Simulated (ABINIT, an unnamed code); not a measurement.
# Excitons of AgBr (Fm-3m) on ever denser meshes, part 2 of 2

Wanted: excitons and ε₂ of AgBr (Fm-3m), with cost.

ABINIT 10.8.3 and the unnamed code; LDA and many-body steps on it, plane waves. Known limits of the many-body steps: not at the basis limit; d shell near the gap, gap tends to lie low; no spin-orbit coupling; coarse k mesh; bindings not settled in the k mesh.

So far. Step 8 (Dielectric constant by perturbation theory): The field response gives a mean ε∞ of 6.58, which the model screening below takes as its input. Step 10 (Empty states on the mesh, 6×6×6 mesh, 27 bands): On this mesh the gap is 0.537 eV.

The database entry behind the starting cell differs from later determinations by our own check (about 0.6 % short of the room-temperature cell), so it need not match the best structure at ambient conditions.

### Step 11. Denser, shifted k mesh (6×6×6)

This step: Bethe-Salpeter equation on LDA with a scissors shift, plane waves, norm-conserving pseudopotentials.

File run.abi:

```
acell 3*1.0 Angstrom
rprim 
  -0.000000000000 2.870150000000 2.870150000000
  2.870150000000 0.000000000000 2.870150000000
  2.870150000000 2.870150000000 0.000000000000
ntypat 2
znucl 47 35
natom 2
typat 1 2
xred 
  0.000000000000 0.000000000000 0.000000000000
  0.500000000000 0.500000000000 0.500000000000
pp_dirpath "pseudos"
pseudos "Ag.upf, Br.upf"
ecut 39
ngkpt 6 6 6
nshiftk 1
shiftk 0.11 0.21 0.31
kptopt 3
chksymbreak 0
istwfk *1
occopt 1
irdwfk 1
optdriver 99
bs_calctype 1
mbpt_sciss 1.275 eV
bs_loband 6
nband 15
bs_exchange_term 1
bs_coulomb_term 21
bs_coupling 0
bs_algorithm 2
bs_freq_mesh 0 10 0.1 eV
zcut 0.15 eV
ecuteps 3
ecutwfn 19.5
inclvkb 2
mdf_epsinf 6.58
irdden 1
bs_haydock_niter 300
bs_haydock_tol -0.02 0
indata_prefix "in"
outdata_prefix "out"
tmpdata_prefix "tmp"
```

Run with:

```sh
$ OMP_NUM_THREADS=1 mpirun -n 4 abinit run.abi > log
```

This step gave:

| Item | Value |
| --- | --- |
| direct gap of the transition levels | 3.635 eV |
| transitions in the window | 3456 |
| Coulomb term of one mesh cell | 0.2864 eV |

### Step 12. Empty states on the mesh, 8×8×8 mesh, 27 bands

This step: DFT, LDA, plane waves, norm-conserving pseudopotentials.

File run.abi:

```
acell 3*1.0 Angstrom
rprim 
  -0.000000000000 2.870150000000 2.870150000000
  2.870150000000 0.000000000000 2.870150000000
  2.870150000000 2.870150000000 0.000000000000
ntypat 2
znucl 47 35
natom 2
typat 1 2
xred 
  0.000000000000 0.000000000000 0.000000000000
  0.500000000000 0.500000000000 0.500000000000
pp_dirpath "pseudos"
pseudos "Ag.upf, Br.upf"
ecut 39
ngkpt 8 8 8
nshiftk 1
shiftk 0.11 0.21 0.31
kptopt 3
chksymbreak 0
iscf -2
irdden 1
istwfk *1
nband 27
nbdbuf 4
tolwfr 1e-09
nstep 60
prtvol 0
indata_prefix "in"
outdata_prefix "out"
tmpdata_prefix "tmp"
```

This step gave:

* gap: 0.4678 eV
* k of the valence top: -0.4862, -0.4737, -0.4612
* k of the conduction bottom: 0.0138, 0.0263, 0.0388
* least direct gap: 2.336 eV
* k points computed: 512
* lowest point of the top converged band, above the valence top: 13.31 eV

On this mesh the gap is 0.468 eV.

### Step 13. Denser, shifted k mesh (8×8×8)

This step: Bethe-Salpeter equation on LDA with a scissors shift, plane waves, norm-conserving pseudopotentials.

Changes to run.abi since step 12:

```diff
@@ -20,10 +20,23 @@
 chksymbreak 0
-iscf -2
+istwfk *1
+occopt 1
+irdwfk 1
+optdriver 99
+bs_calctype 1
+mbpt_sciss 1.275 eV
+bs_loband 8
+nband 15
+bs_exchange_term 1
+bs_coulomb_term 21
+bs_coupling 0
+bs_algorithm 2
+bs_freq_mesh 0 10 0.1 eV
+zcut 0.15 eV
+ecuteps 3
+ecutwfn 19.5
+inclvkb 2
+mdf_epsinf 6.58
 irdden 1
-istwfk *1
-nband 27
-nbdbuf 4
-tolwfr 1e-09
-nstep 60
-prtvol 0
+bs_haydock_niter 300
+bs_haydock_tol -0.02 0
 indata_prefix "in"
```

This step gave:

* direct gap of the transition levels: 3.611 eV
* transitions in the window: 6144
* Coulomb term of one mesh cell: 0.2148 eV

### Step 14. First band above the last

Changes to run.abi since step 13:

```diff
@@ -15,6 +15,6 @@
 ecut 39
-ngkpt 8 8 8
+ngkpt 4 4 4
 nshiftk 1
-shiftk 0.11 0.21 0.31
-kptopt 3
+shiftk 0 0 0
+kptopt 1
 chksymbreak 0
@@ -26,17 +26,14 @@
 mbpt_sciss 1.275 eV
-bs_loband 8
+bs_loband 16
 nband 15
 bs_exchange_term 1
-bs_coulomb_term 21
+bs_coulomb_term 11
 bs_coupling 0
-bs_algorithm 2
-bs_freq_mesh 0 10 0.1 eV
+bs_algorithm 1
+bs_freq_mesh 0 7 0.05 eV
 zcut 0.15 eV
-ecuteps 3
+ecuteps 4
 ecutwfn 19.5
 inclvkb 2
-mdf_epsinf 6.58
-irdden 1
-bs_haydock_niter 300
-bs_haydock_tol -0.02 0
+irdscr 1
 indata_prefix "in"
```

The run stopped with an error.

The program's words: Wrong number of transitions: my_hsize= 0

The fault put into this input: a window without a filled band.

### Step 15. The runs together

```csv
run,mesh,transitions,broadening (eV),direct gap (eV),lowest state (eV),binding (eV),mesh cell's term (eV),tallest peak (eV),height
excitons,4×4×4,1024,0.15,3.580,3.226,0.355,0.365,4.30,20.4
triplet (no exchange term),4×4×4,1024,0.15,3.580,3.209,0.372,0.365,-,-
beyond Tamm-Dancoff,4×4×4,1024,0.15,3.580,3.230,0.350,0.365,4.25,21.4
model screening,4×4×4,1024,0.15,3.580,-,-,0.430,4.20,20.7
"denser, shifted k mesh (6×6×6)",6×6×6,3456,0.15,3.635,-,-,0.286,5.00,12.8
"denser, shifted k mesh (8×8×8)",8×8×8,6144,0.15,3.611,-,-,0.215,4.90,13.1
```

### Step 16. Results

```json
{
  "excitons": "lowest state 3.226 eV (not settled in the k mesh)",
  "triplet (no exchange term)": "lowest state 3.209 eV (not settled in the k mesh)",
  "beyond Tamm-Dancoff": "lowest state 3.230 eV (not settled in the k mesh)",
  "model screening": "tallest peak 4.2 eV",
  "denser, shifted k mesh (6×6×6)": "tallest peak 5.0 eV",
  "denser, shifted k mesh (8×8×8)": "tallest peak 4.9 eV"
}
```

**Reading.** On the 4×4×4 mesh the lowest exciton lies at 3.226 eV, 0.355 eV below the direct gap; one cell of the mesh carries a screened Coulomb term of 0.37 eV, so this binding is not shown settled. Triplet (no exchange term), against «excitons (4×4×4)»: the lowest state moves by −0.017 eV (keys changed: bs_exchange_term and bs_freq_mesh). Triplets are dark. Beyond Tamm-Dancoff, against «excitons (4×4×4)»: the lowest state stays within 0.01 eV (keys changed: bs_coupling and bs_freq_mesh). Model screening, against «excitons (4×4×4)»: the tallest peak goes from 4.30 eV to 4.20 eV (keys changed: bs_coulomb_term, bs_algorithm, irdscr, mdf_epsinf, irdden, bs_haydock_niter and bs_haydock_tol). Denser, shifted k mesh (6×6×6), against «model screening (4×4×4)»: the tallest peak goes from 4.20 eV to 5.00 eV (keys changed: ngkpt, shiftk, kptopt and ecuteps). Denser, shifted k mesh (8×8×8), against «denser, shifted k mesh (6×6×6)»: the tallest peak goes from 5.00 eV to 4.90 eV (keys changed: ngkpt, bs_loband and the band window). For «beyond Tamm-Dancoff» the program prints the energy to 0.01 eV alone, so further digits and smaller shifts mean nothing. A rigid shift treats all transitions alike. In the G0W0 table the openings from the upper filled bands to the empty bands at the same k run from +1.08 to +1.73 eV (median +1.35), where the shift is +1.27 eV, so peaks stand off by such differences. Lines within a few meV of each other can be one level split by numerical noise, or distinct levels. Screening is static and electronic alone, and only transitions inside the band window count. The 4×4×4 mesh is coarse for this cell, which bears on the long-range parts of exchange and screening. A d shell, filled or nearly so, lies near the gap. One-shot GW converges very slowly in bands there, not always from below, and on a semilocal start the gap tends to come out low; starts rich in exact exchange can overshoot instead. The many-body steps are scalar-relativistic: spin-orbit coupling is not in them.

[Paths, hosts, dates, memory and timing lines, banners, echoed tables and standing remarks are left out of the program output.]

[Logs are printed without paths, hosts, clocks, repeated set-up lines and the standing remarks that a program may print on its own settings, such as how far it seeks lower states.]

[Runs of the session that timed out or met a known fault of the program may be left out.]

[Hosts, paths, dates, database ids (printed as entryN), source tags and the programs' standing remarks are cut or masked in the printed files.]

[G0W0 gaps are taken among the corrected bands and points alone; a level outside them can change the order at an edge.]

[Where the unnamed code stands beside ABINIT at settings called matched, ABINIT's density can come from a denser mesh and the files from another edition; pairs whose starting gaps differed by over 0.03 eV were left out, so agreement reads better than it is.]
